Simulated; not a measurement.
# V_F-Lu_Mg (+2) in a 72-atom cell of MgF2 (P4_2/mnm)

Aim: the structure, spin and electronic states of V_F-Lu_Mg in MgF2 (P4_2/mnm) with charge +2. The model is a cell of 72 host atoms with 1 site emptied and Lu put on another atom's site.

Calculated with an electronic-structure code; plane-wave PAW DFT, PBEsol; relaxation and single points of a defect supercell at fixed charge in a uniform background.

## Step 1: The structure

The cell holds 71 atoms: 23 Mg, 47 F and 1 Lu. Its edges and angles: a = 9.279 Å, b = 9.279 Å, c = 9.191 Å, α = 90.0°, β = 90.0°, γ = 90.0°. It derives from MgF2 (space group P4_2/mnm). Nearest the centre at fractional (0.326, 0.674, 0.500): Lu25 at 1.00 Å, F28 at 2.24 Å, F32 at 2.24 Å, F27 at 2.24 Å, F34 at 2.24 Å, Mg61 at 2.75 Å, Mg67 at 2.75 Å, F29 at 2.99 Å. The cell carries charge +2.

Known beforehand: the electronic dielectric constant, (2.03, 2.03, 2.06), and the static one, (5.73, 5.73, 4.84), from a response run on this crystal (DFPT, PBEsol) at that run's own cell.

The cell's shortest repeat is 9.2 Å.

Spin is on, and the cell's moment is fixed at 2 μB.

## Step 2: Geometry, PBEsol

Random displacements of about 0.05 Å break the site symmetry at the start, so that the relaxation can reach a distorted minimum if there is one. Forces are taken at one point at (¼, ¼, ¼). The cell holds 2 electrons fewer than the neutral one, with a uniform background that keeps it neutral on the whole. The moment is locked at 2 μB to get this spin state; other moments, where tried, are runs of their own.

Contents of qp2_M2.relax/input.yaml:

```yaml
crystal:
  lattice:
    - [9.27873723, 0.0, 0.0]
    - [0.0, 9.27873723, 0.0]
    - [0.0, 0.0, 9.19092355]
  atoms:
    - { symbol: Mg, position: [0.25, 0.25, 0.16666667] }
    - { symbol: Mg, position: [0.0, 0.0, 0.0] }
    - { symbol: F, position: [0.34826869, 0.34826869, 0.0] }
    - { symbol: F, position: [0.40173131, 0.09826869, 0.16666667] }
    - { symbol: F, position: [0.15173131, 0.15173131, 0.0] }
    - { symbol: F, position: [0.09826869, 0.40173131, 0.16666667] }
    - { symbol: Mg, position: [0.25, 0.25, 0.5] }
    - { symbol: Mg, position: [0.0, 0.0, 0.33333333] }
    - { symbol: F, position: [0.34826869, 0.34826869, 0.33333333] }
    - { symbol: F, position: [0.40173131, 0.09826869, 0.5] }
    - { symbol: F, position: [0.15173131, 0.15173131, 0.33333333] }
    - { symbol: F, position: [0.09826869, 0.40173131, 0.5] }
    - { symbol: Mg, position: [0.25, 0.25, 0.83333333] }
    - { symbol: Mg, position: [0.0, 0.0, 0.66666667] }
    - { symbol: F, position: [0.34826869, 0.34826869, 0.66666667] }
    - { symbol: F, position: [0.40173131, 0.09826869, 0.83333333] }
    - { symbol: F, position: [0.15173131, 0.15173131, 0.66666667] }
    - { symbol: F, position: [0.09826869, 0.40173131, 0.83333333] }
    - { symbol: Mg, position: [0.25, 0.75, 0.16666667] }
    - { symbol: Mg, position: [0.0, 0.5, 0.0] }
    - { symbol: F, position: [0.34826869, 0.84826869, 0.0] }
    - { symbol: F, position: [0.40173131, 0.59826869, 0.16666667] }
    - { symbol: F, position: [0.15173131, 0.65173131, 0.0] }
    - { symbol: F, position: [0.09826869, 0.90173131, 0.16666667] }
    - { symbol: Lu, position: [0.25, 0.75, 0.5] }
    - { symbol: Mg, position: [0.0, 0.5, 0.33333333] }
    - { symbol: F, position: [0.34826869, 0.84826869, 0.33333333] }
    - { symbol: F, position: [0.15173131, 0.65173131, 0.33333333] }
    - { symbol: F, position: [0.09826869, 0.90173131, 0.5] }
    - { symbol: Mg, position: [0.25, 0.75, 0.83333333] }
    - { symbol: Mg, position: [0.0, 0.5, 0.66666667] }
    - { symbol: F, position: [0.34826869, 0.84826869, 0.66666667] }
    - { symbol: F, position: [0.40173131, 0.59826869, 0.83333333] }
    - { symbol: F, position: [0.15173131, 0.65173131, 0.66666667] }
    - { symbol: F, position: [0.09826869, 0.90173131, 0.83333333] }
    - { symbol: Mg, position: [0.75, 0.25, 0.16666667] }
    - { symbol: Mg, position: [0.5, 0.0, 0.0] }
    - { symbol: F, position: [0.84826869, 0.34826869, 0.0] }
    - { symbol: F, position: [0.90173131, 0.09826869, 0.16666667] }
    - { symbol: F, position: [0.65173131, 0.15173131, 0.0] }
    - { symbol: F, position: [0.59826869, 0.40173131, 0.16666667] }
    - { symbol: Mg, position: [0.75, 0.25, 0.5] }
    - { symbol: Mg, position: [0.5, 0.0, 0.33333333] }
    - { symbol: F, position: [0.84826869, 0.34826869, 0.33333333] }
    - { symbol: F, position: [0.90173131, 0.09826869, 0.5] }
    - { symbol: F, position: [0.65173131, 0.15173131, 0.33333333] }
    - { symbol: F, position: [0.59826869, 0.40173131, 0.5] }
    - { symbol: Mg, position: [0.75, 0.25, 0.83333333] }
    - { symbol: Mg, position: [0.5, 0.0, 0.66666667] }
    - { symbol: F, position: [0.84826869, 0.34826869, 0.66666667] }
    - { symbol: F, position: [0.90173131, 0.09826869, 0.83333333] }
    - { symbol: F, position: [0.65173131, 0.15173131, 0.66666667] }
    - { symbol: F, position: [0.59826869, 0.40173131, 0.83333333] }
    - { symbol: Mg, position: [0.75, 0.75, 0.16666667] }
    - { symbol: Mg, position: [0.5, 0.5, 0.0] }
    - { symbol: F, position: [0.84826869, 0.84826869, 0.0] }
    - { symbol: F, position: [0.90173131, 0.59826869, 0.16666667] }
    - { symbol: F, position: [0.65173131, 0.65173131, 0.0] }
    - { symbol: F, position: [0.59826869, 0.90173131, 0.16666667] }
    - { symbol: Mg, position: [0.75, 0.75, 0.5] }
    - { symbol: Mg, position: [0.5, 0.5, 0.33333333] }
    - { symbol: F, position: [0.84826869, 0.84826869, 0.33333333] }
    - { symbol: F, position: [0.90173131, 0.59826869, 0.5] }
    - { symbol: F, position: [0.65173131, 0.65173131, 0.33333333] }
    - { symbol: F, position: [0.59826869, 0.90173131, 0.5] }
    - { symbol: Mg, position: [0.75, 0.75, 0.83333333] }
    - { symbol: Mg, position: [0.5, 0.5, 0.66666667] }
    - { symbol: F, position: [0.84826869, 0.84826869, 0.66666667] }
    - { symbol: F, position: [0.90173131, 0.59826869, 0.83333333] }
    - { symbol: F, position: [0.65173131, 0.65173131, 0.66666667] }
    - { symbol: F, position: [0.59826869, 0.90173131, 0.83333333] }
  host:
    repeats: [2, 2, 3]
    atoms:
      - { symbol: Mg, position: [0.5, 0.5, 0.5] }
      - { symbol: Mg, position: [0.0, 0.0, 0.0] }
      - { symbol: F, position: [0.69653738, 0.69653738, 0.0] }
      - { symbol: F, position: [0.80346262, 0.19653738, 0.5] }
      - { symbol: F, position: [0.30346262, 0.30346262, 0.0] }
      - { symbol: F, position: [0.19653738, 0.80346262, 0.5] }
total_charge: 2
basis:
  ecutwfc: 420
  xc_grid: 2
hamiltonian:
  xc: pbesol
  pseudopotentials: { kind: paw, paw: { folder: soft_1 }, xc_functional: pbe }
kpoints:
  mp_grid: { grid: [1, 1, 1], shift: [0.25, 0.25, 0.25] }
magnetization:
  spin_polarized: true
  initial_magnetization: 2
  spin_locking: { lock_magnetization: hard }
scf:
  occupations: { method: fixed }
  max_iter: 80
output:
  forces: true
  charged_corrections:
    epsilon: [2.03, 2.03, 2.06]
    static_epsilon: [5.73, 5.73, 4.84]
    defect_position: [0.325866, 0.674134, 0.5]
relax:
  f_tol: 0.02
  max_steps: 80
  random_displacement: { amplitude: 0.05, seed: 592 }
checkpoint:
  write: "../qp2_M2.relax.run"
  compress: false
  write_wavefunctions: true
  write_every: 100000
```

Launch:

```console
$ dft run input.yaml --threads 4 --pin off --max-ram 15073MiB --backend cpu --events-out ev --progress --plain --runs-dir out
```

Numbers of over 12 decimals in the logs are rounded to 6 here.

Output:

```text
[... repeated set-up lines and file paths are left out, and long positions are rounded to six places ...]
Engine: dft, aarch64-unknown-linux-gnu
Pseudopotentials: kind: paw
Pseudopotential: Mg, paw, valence charge 10, recommended cutoff 420 eV (normal), soft_1/Mg.paw
Pseudopotential: F, paw, valence charge 7, recommended cutoff 420 eV (normal), soft_1/F.paw
Pseudopotential: Lu, paw, valence charge 25, recommended cutoff 420 eV (normal), soft_1/Lu.paw
Functional definition: PBEsol
  exchange = pbesol_x
  correlation = pbesol_c
Crystal: 71 atoms, lattice volume = 791.292 Å³
Basis set: ecut = 420 eV, 15483 PW (Γ), exchange–correlation on 128×128×128 points (8 copies of the dense FFT grid, shifted against one another)
Bands: 363, of which v1, the nominal top of the filled ones, is band 291 counted from 1 (290 counted from 0)
Symmetry: 1 space group operations
k-points: 1
Non-local potential: Mg, projectors of the file, l = 0: 3, l = 1: 2, l = 2: 1
Non-local potential: F, projectors of the file, l = 0: 2, l = 1: 2, l = 2: 1
Non-local potential: Lu, projectors of the file, l = 0: 3, l = 1: 2, l = 2: 2, l = 3: 3
PAW form: soft (Blöchl's): semilocal exchange-correlation on the pseudo side does not see the compensation charge
PAW frozen core: Mg, regenerated for the run's functional, and the local potential with it (the file was generated under x = pbe(κ = 0.804, μ = 0.219515), c = pbe(β = 0.066725))
PAW frozen core: F, regenerated for the run's functional, and the local potential with it (the file was generated under x = pbe(κ = 0.804, μ = 0.219515), c = pbe(β = 0.066725))
PAW frozen core: Lu, regenerated for the run's functional, and the local potential with it (the file was generated under x = pbe(κ = 0.804, μ = 0.219515), c = pbe(β = 0.066725))
PAW one-centre angular grid: Mg, 110 points (default); XC on 64 Gauss nodes
PAW one-centre angular grid: F, 110 points (default); XC on 64 Gauss nodes
PAW one-centre angular grid: Lu, 590 points (default); XC on 64 Gauss nodes
Initial density: superposition of atomic densities (chi_scale 0.1, normalization cell, long waves kept (reshape's long-wave potential 0.85 eV rms))
Starting moments: Σ|m| = 2 μB on 71 of 71 sites
Initial wavefunctions: pseudopotential atomic-orbital guess
Functional: x = pbesol(κ = 0.804, μ = 0.123457), c = pbesol(β = 0.046)
SCF iter   1: F=—  HF=-96407.578885 eV  |F-HF|=—  |Δ(HF+E_count)|=         —  Δρ=1.04e-1 (↑9.47e-2 ↓1.04e-1)  dr2=6.51e2  dr2_m=6.07e-1  M=2.000 μB ∫|m|=2.095 μB  β_m=0.30  ethr=3.10e-3  ⟨swp⟩=3.0  Hψ=2272  notcnv=0  defer=136
preconditioner: auto → Resta (q_TF=auto, 2.592 Å⁻¹)  ε∞=3.1  [insulator: Δε(μ)=0.026 eV  Ē_g=18.028 eV  n_scr=250 (ndim 8)  ℏωp=26.1 eV  f_vac=0.004  ε∞_Penn≈3.1]
spin=Collinear: Resta preconditioning applied to the charge; magnetization (m = ρ↑ − ρ↓) channel mixes plain (no charge-response kernel on spin).
SCF iter   2: F=—  HF=-96348.676204 eV  |F-HF|=—  |Δ(HF+E_count)|=    5.89e1  Δρ=4.36e-2 (↑3.74e-2 ↓4.36e-2)  dr2=3.96e1  dr2_m=3.31e-1  M=2.000 μB ∫|m|=2.106 μB  β_m=0.30  ethr=3.10e-3  ⟨swp⟩=4.0  Hψ=1441  notcnv=0  defer=137
SCF iter   3: F=—  HF=-96339.445662 eV  |F-HF|=—  |Δ(HF+E_count)|=    9.23e0  Δρ=2.82e-2 (↑2.49e-2 ↓2.82e-2)  dr2=1.89e1  dr2_m=1.33e-1  M=2.000 μB ∫|m|=2.091 μB  β_m=0.45  ethr=3.10e-3  ⟨swp⟩=5.0  Hψ=1258  notcnv=0  defer=139
SCF iter   4: F=—  HF=-96336.043512 eV  |F-HF|=—  |Δ(HF+E_count)|=    3.40e0  Δρ=2.73e-2 (↑1.06e-2 ↓2.73e-2)  dr2=9.87e0  dr2_m=9.69e-1  M=2.000 μB ∫|m|=2.131 μB  β_m=0.45  ethr=3.10e-3  ⟨swp⟩=2.5  Hψ=1326  notcnv=0  defer=139
SCF iter   5: F=—  HF=-96335.496933 eV  |F-HF|=—  |Δ(HF+E_count)|=   5.47e-1  Δρ=1.54e-2 (↑7.16e-3 ↓1.54e-2)  dr2=2.95e0  dr2_m=2.44e-1  M=2.000 μB ∫|m|=2.098 μB  β_m=0.44  ethr=1.70e-3  ⟨swp⟩=2.0  Hψ=1322  notcnv=0  defer=139
SCF iter   6: F=—  HF=-96335.130274 eV  |F-HF|=—  |Δ(HF+E_count)|=   3.67e-1  Δρ=9.39e-3 (↑3.74e-3 ↓9.39e-3)  dr2=1.05e0  dr2_m=1.16e-1  M=2.000 μB ∫|m|=2.087 μB  β_m=0.47  ethr=5.08e-4  ⟨swp⟩=2.5  Hψ=1132  notcnv=0  defer=140
SCF iter   7: F=—  HF=-96335.041181 eV  |F-HF|=—  |Δ(HF+E_count)|=   8.91e-2  Δρ=1.14e-2 (↑2.21e-3 ↓1.14e-2)  dr2=1.16e0  dr2_m=1.97e-1  M=2.000 μB ∫|m|=2.092 μB  β_m=0.56  ethr=1.80e-4  ⟨swp⟩=2.0  Hψ=1322  notcnv=0  defer=140
SCF iter   8: F=—  HF=-96335.041485 eV  |F-HF|=—  |Δ(HF+E_count)|=   3.03e-4  Δρ=6.13e-3 (↑1.34e-3 ↓6.13e-3)  dr2=3.46e-1  dr2_m=6.38e-2  M=2.000 μB ∫|m|=2.074 μB  β_m=0.48  ethr=1.80e-4  ⟨swp⟩=3.5  Hψ=1135  notcnv=0  defer=140
SCF iter   9: F=—  HF=-96334.961117 eV  |F-HF|=—  |Δ(HF+E_count)|=   8.04e-2  Δρ=4.19e-3 (↑9.77e-4 ↓4.19e-3)  dr2=1.54e-1  dr2_m=3.39e-2  M=2.000 μB ∫|m|=2.072 μB  β_m=0.44  ethr=5.94e-5  ⟨swp⟩=2.0  Hψ=1322  notcnv=0  defer=140
SCF iter  10: F=—  HF=-96334.951144 eV  |F-HF|=—  |Δ(HF+E_count)|=   9.97e-3  Δρ=2.98e-3 (↑7.77e-4 ↓2.98e-3)  dr2=8.70e-2  dr2_m=1.90e-2  M=2.000 μB ∫|m|=2.071 μB  β_m=0.55  ethr=2.65e-5  ⟨swp⟩=2.5  Hψ=659  notcnv=0  defer=140
SCF iter  11: F=—  HF=-96334.951096 eV  |F-HF|=—  |Δ(HF+E_count)|=   4.83e-5  Δρ=2.09e-3 (↑4.30e-4 ↓2.09e-3)  dr2=4.25e-2  dr2_m=7.90e-3  M=2.000 μB ∫|m|=2.070 μB  β_m=0.66  ethr=1.49e-5  ⟨swp⟩=2.5  Hψ=1132  notcnv=0  defer=140
SCF iter  12: F=—  HF=-96334.946278 eV  |F-HF|=—  |Δ(HF+E_count)|=   4.82e-3  Δρ=1.30e-3 (↑3.77e-4 ↓1.30e-3)  dr2=2.03e-2  dr2_m=2.00e-3  M=2.000 μB ∫|m|=2.071 μB  β_m=0.52  ethr=7.30e-6  ⟨swp⟩=3.5  Hψ=1135  notcnv=0  defer=140
SCF iter  13: F=—  HF=-96334.943389 eV  |F-HF|=—  |Δ(HF+E_count)|=   2.89e-3  Δρ=4.72e-4 (↑1.55e-4 ↓4.72e-4)  dr2=2.79e-3  dr2_m=3.57e-4  M=2.000 μB ∫|m|=2.071 μB  β_m=0.59  ethr=3.49e-6  ⟨swp⟩=2.5  Hψ=945  notcnv=0  defer=140
SCF iter  14: F=—  HF=-96334.945153 eV  |F-HF|=—  |Δ(HF+E_count)|=   1.76e-3  Δρ=7.69e-4 (↑1.02e-4 ↓7.69e-4)  dr2=4.60e-3  dr2_m=1.02e-3  M=2.000 μB ∫|m|=2.069 μB  β_m=0.53  ethr=4.80e-7  ⟨swp⟩=2.0  Hψ=1320  notcnv=0  defer=140  recentre
SCF iter  15: F=—  HF=-96334.945176 eV  |F-HF|=—  |Δ(HF+E_count)|=   2.30e-5  Δρ=4.09e-4 (↑9.61e-5 ↓4.09e-4)  dr2=1.99e-3  dr2_m=2.47e-4  M=2.000 μB ∫|m|=2.071 μB  β_m=0.43  ethr=4.80e-7  ⟨swp⟩=2.5  Hψ=1130  notcnv=0  defer=140
SCF iter  16: F=—  HF=-96334.945116 eV  |F-HF|=—  |Δ(HF+E_count)|=   5.95e-5  Δρ=2.90e-4 (↑6.37e-5 ↓2.90e-4)  dr2=9.48e-4  dr2_m=1.29e-4  M=2.000 μB ∫|m|=2.071 μB  β_m=0.33  ethr=3.41e-7  ⟨swp⟩=2.0  Hψ=893  notcnv=0  defer=140
SCF iter  17: F=—  HF=-96334.945009 eV  |F-HF|=—  |Δ(HF+E_count)|=   1.07e-4  Δρ=5.59e-5 (↑2.79e-5 ↓5.59e-5)  dr2=4.50e-5  dr2_m=6.61e-6  M=2.000 μB ∫|m|=2.070 μB  β_m=0.39  ethr=1.63e-7  ⟨swp⟩=2.0  Hψ=1126  notcnv=0  defer=140
[...]
relax step   5: F+E_penalty+E_count = -96336.61055565 eV  Δ(F+E_penalty+E_count) = -1.198e-2 eV  max|allowed force component| = 4.977e-2 eV/Å  Δτ_max = 0.0186 Å  (14 SCF iters, accepted)
SCF iter   1: F=—  HF=-96336.614664 eV  |F-HF|=—  |Δ(HF+E_count)|=         —  Δρ=8.96e-4 (↑8.42e-4 ↓8.96e-4)  dr2=1.57e-2  dr2_m=1.25e-4  M=2.000 μB ∫|m|=2.071 μB  β_m=0.30  ethr=1.07e-4  ⟨swp⟩=5.0  Hψ=1134  notcnv=0  defer=139
SCF iter   2: F=—  HF=-96336.611561 eV  |F-HF|=—  |Δ(HF+E_count)|=   3.10e-3  Δρ=4.96e-4 (↑4.69e-4 ↓4.96e-4)  dr2=4.62e-3  dr2_m=2.72e-5  M=2.000 μB ∫|m|=2.071 μB  β_m=0.44  ethr=2.70e-6  ⟨swp⟩=2.0  Hψ=1180  notcnv=0  defer=140
SCF iter   3: F=—  HF=-96336.610336 eV  |F-HF|=—  |Δ(HF+E_count)|=   1.22e-3  Δρ=2.49e-4 (↑1.55e-4 ↓2.49e-4)  dr2=7.35e-4  dr2_m=4.92e-5  M=2.000 μB ∫|m|=2.071 μB  β_m=0.47  ethr=7.93e-7  ⟨swp⟩=2.0  Hψ=1132  notcnv=0  defer=140
SCF iter   4: F=—  HF=-96336.610374 eV  |F-HF|=—  |Δ(HF+E_count)|=   3.78e-5  Δρ=1.92e-4 (↑1.11e-4 ↓1.92e-4)  dr2=4.18e-4  dr2_m=3.35e-5  M=2.000 μB ∫|m|=2.071 μB  β_m=0.55  ethr=1.26e-7  ⟨swp⟩=2.0  Hψ=1132  notcnv=0  defer=140
SCF iter   5: F=—  HF=-96336.610454 eV  |F-HF|=—  |Δ(HF+E_count)|=   8.05e-5  Δρ=1.69e-4 (↑5.39e-5 ↓1.69e-4)  dr2=3.26e-4  dr2_m=3.37e-5  M=2.000 μB ∫|m|=2.071 μB  β_m=0.43  ethr=7.18e-8  ⟨swp⟩=2.0  Hψ=1132  notcnv=0  defer=140
SCF iter   6: F=—  HF=-96336.610407 eV  |F-HF|=—  |Δ(HF+E_count)|=   4.73e-5  Δρ=2.32e-5 (↑1.49e-5 ↓2.32e-5)  dr2=5.86e-6  dr2_m=4.65e-7  M=2.000 μB ∫|m|=2.071 μB  β_m=0.42  ethr=5.60e-8  ⟨swp⟩=2.0  Hψ=984  notcnv=0  defer=134
SCF iter   7: F=—  HF=-96336.612269 eV  |F-HF|=—  |Δ(HF+E_count)|=   1.86e-3  Δρ=9.43e-6 (↑7.46e-6 ↓9.43e-6)  dr2=1.05e-6  dr2_m=4.31e-8  M=2.000 μB ∫|m|=2.071 μB  β_m=0.49  ethr=1.01e-9  ⟨swp⟩=2.0  Hψ=1128  notcnv=0  defer=134
SCF iter   8: F=—  HF=-96336.612269 eV  |F-HF|=—  |Δ(HF+E_count)|=   1.46e-7  Δρ=5.41e-6 (↑3.31e-6 ↓5.41e-6)  dr2=4.23e-7  dr2_m=2.36e-8  M=2.000 μB ∫|m|=2.071 μB  β_m=0.48  ethr=1.81e-10  ⟨swp⟩=2.0  Hψ=1128  notcnv=0  defer=134
iter 9 did not close the SCF: its close was put off for a magnetic moment that had not settled (scf_convergence_deferred on its scf_iter line)
SCF iter   9: F=-96336.612270 eV  HF=-96336.612270 eV  |F-HF|=2.87e-9  |Δ(HF+E_count)|=   7.70e-8  Δρ=1.94e-6 (↑1.43e-6 ↓1.94e-6)  dr2=4.88e-8  dr2_m=2.63e-9  M=2.000 μB ∫|m|=2.071 μB  β_m=0.52  ethr=1.72e-11  ⟨swp⟩=3.0  Hψ=2442  notcnv=0
SCF iter  10: F=-96336.612270 eV  HF=-96336.612270 eV  |F-HF|=2.28e-9  |Δ(HF+E_count)|=   1.80e-8  Δρ=9.08e-7 (↑6.80e-7 ↓9.08e-7)  dr2=1.20e-8  dr2_m=5.78e-10  M=2.000 μB ∫|m|=2.071 μB  ethr=8.38e-12  ⟨swp⟩=2.0  Hψ=2206  notcnv=0
SCF 6 converged in 10 iterations: F = -96336.612270 eV  dr2 = 1.20e-8
relax step   6: F+E_penalty+E_count = -96336.61226958 eV  Δ(F+E_penalty+E_count) = -1.714e-3 eV  max|allowed force component| = 6.998e-3 eV/Å  Δτ_max = 0.0107 Å  (10 SCF iters, accepted)
NSCF: frozen V_eff on 1 k-points
the band table was solved once a step of the walk had ended and its energy, with any forces and stress, was formed, with the checks that follow a solve (2828 applications of the Hamiltonian). They found nothing against the state; [...]
SCF converged after 10 iterations
Stability checked in part: among states of this total moment the steps that led to this state did not find it unstable. No probe was made; neither looks for a lower state of another moment (fixed_total_moment; see scf.lower_state_search)
Magnetization: 2.0000 μB (292.0000 up, 290.0000 down)
Absolute magnetization: 2.0665 μB (∫|ρ↑−ρ↓|, with the PAW one-centre terms)
Spin contamination: 0.0012 ħ² per cell (⟨S²⟩ above its minimum at these occupations)
Per-site moments (μB) at R_I (Å): [(-8.406893136385134e-5, 0.819439), (-0.00029736, 0.819416), (0.034179, 0.820488), [... 68 left out ...]
Free energy (F): -96336.612270 eV
Harris-Foulkes:  -96336.612270 eV  (|F-HF|=2.28e-9)
Internal energy: -96336.612270 eV  (E = F + TS)
E sigma→0 (E₀):  -96336.612270 eV
Fermi energy:    4.731318 (↑ 7.077416, ↓ 2.231404) eV
--- Per-component energies (eV) ---
  E_band       = -9556.053148
  E_kinetic    = 11372.752803
  E_local      = -71839.918624  (includes V_loc(G=0)·N_el)
  E_nonlocal   = 9288.800457
  E_hartree    = 25699.537397
  E_xc         = -4393.548167
  E_vxc        = -5660.137355  (∫ρ·V_xc dr)
  E_paw        = -23283.359292  (= ΣΔE_a)
  E_vpaw       = -4116.656350  (= ΣTr[D̂ρ^β])
  E_aug_tail   = 0.029298  (compensation charges beyond the density's cutoff)
  E_ewald      = -43185.446665
  E_core_change = 4.540523  (= ΣΔE_core)
  E_smearing   = -0.000000  (= −TS)
  E_closure    = -0.000000  (closes the sum)
  E_deformation_potential = 26.314119  (in the stress; not in F)
  Σ components = -96336.612270   (vs F -96336.612270, Δ=0.00e0)
--- Forces (eV/Å), atoms counted from 1 ---
  atom   1  Mg     0.00082126    -0.00155780     0.00086699
  atom   2  Mg    -0.00077770    -0.00033244    -0.00034056
  [... 16 atoms left out ...]
  atom  19  Mg    -0.00085160     0.00140765     0.00409919
  [... 5 atoms left out ...]
  atom  25  Lu    -0.00699725     0.00355659    -0.00121019
  [... 1 atom left out ...]
  atom  27  F      0.00007989     0.00275539    -0.00281722
  atom  28  F     -0.00190422    -0.00006851    -0.00255352
  atom  29  F      0.00120324    -0.00039834     0.00109616
  [... 2 atoms left out ...]
  atom  32  F     -0.00063010     0.00254356     0.00287130
  atom  33  F      0.00112763    -0.00166344    -0.00117834
  atom  34  F     -0.00180009     0.00080769     0.00296444
  [... 26 atoms left out ...]
  atom  61  Mg     0.00283625    -0.00163463    -0.00054332
  [... 5 atoms left out ...]
  atom  67  Mg     0.00379976    -0.00341912     0.00127607
  [... 4 atoms left out ...]
  max |Σ_I F_I| component: 3.08e-5 eV/Å
--- Charged-cell corrections in eV (Makov–Payne, q = +2.000 e, ε = [5.730, 5.730, 4.840]) ---
  F (periodic)     = -96336.612270  (uncorrected; the corrections below are reported, never added to it)
  E_corr1          = +1.627891  (monopole, q²α_M/2ε̄L, of the cell on which ε is isotropic)
  F Makov-Payne    = -96334.984379  (F + E_corr1; no measured alignment; for a localised charge, not one spread in a band: unchecked)
  no potential alignment in this run, which stands beside a crystal: run the host's input off dft write-host-input, and read the two finished runs by dft place-levels (neither reads a slab, a wire or a sheet, whose cell leaves a vacuum)
--- Band table (eV) ---
  k-point 0 ↑: bands = ["-68.0100", "-68.0077", "-67.9651", "-67.9644", [... 355 left out ...] "17.9942", "18.0093", "18.0252", "18.0527"]
  k-point 0 ↓: bands = ["-68.0100", "-68.0077", "-67.9492", "-67.9485", [... 355 left out ...] "18.0257", "18.0331", "18.0441", "18.0726"]
--- Relaxed structure (6 steps of the walk, 5 accepted, 0 SCFs on fresh bases) ---
  F+E_penalty+E_count = -96336.61226958 eV   max|allowed force component| = 6.998e-3 eV/Å
  atoms:
    - { symbol: Mg, position: [0.249268, 0.250094, 0.166604] }
    - { symbol: Mg, position: [0.000703, -0.001088, 6.877087220700035e-6] }
    [... 16 atoms left out ...]
    - { symbol: Mg, position: [0.249643, 0.749997, 0.157769] }
    [... 5 atoms left out ...]
    - { symbol: Lu, position: [0.260617, 0.739179, 0.500005] }
    [... 1 atom left out ...]
    - { symbol: F, position: [0.352354, 0.850264, 0.321622] }
    - { symbol: F, position: [0.149328, 0.647318, 0.321745] }
    - { symbol: F, position: [0.096834, 0.902748, 0.499995] }
    [... 2 atoms left out ...]
    - { symbol: F, position: [0.352347, 0.850321, 0.678375] }
    - { symbol: F, position: [0.401305, 0.598353, 0.832815] }
    - { symbol: F, position: [0.149400, 0.647268, 0.678260] }
    [... 26 atoms left out ...]
    - { symbol: Mg, position: [0.505463, 0.494190, 0.328609] }
    [... 5 atoms left out ...]
    - { symbol: Mg, position: [0.505343, 0.494171, 0.671367] }
    [... 4 atoms left out ...]
```

Run time: 4 min. Hardware: 4 threads of Arm Neoverse V2, shared host; peak memory 3.2 GiB.

(Continued in part 2 of 2.)

[Logs are printed without paths, hosts, clocks, repeated set-up lines and the standing remarks that a program may print on its own settings, such as how far it seeks lower states.]

[Hosts, paths, dates, database ids (printed as entryN), source tags and the programs' standing remarks are cut or masked in the printed files.]

[A defect's name tells the site on which it was built; relaxed atoms can leave that site.]

[For some hosts the program warned that the k-mesh of the response run may be too coarse for force constants and the static dielectric constant; such warnings are not shown here.]
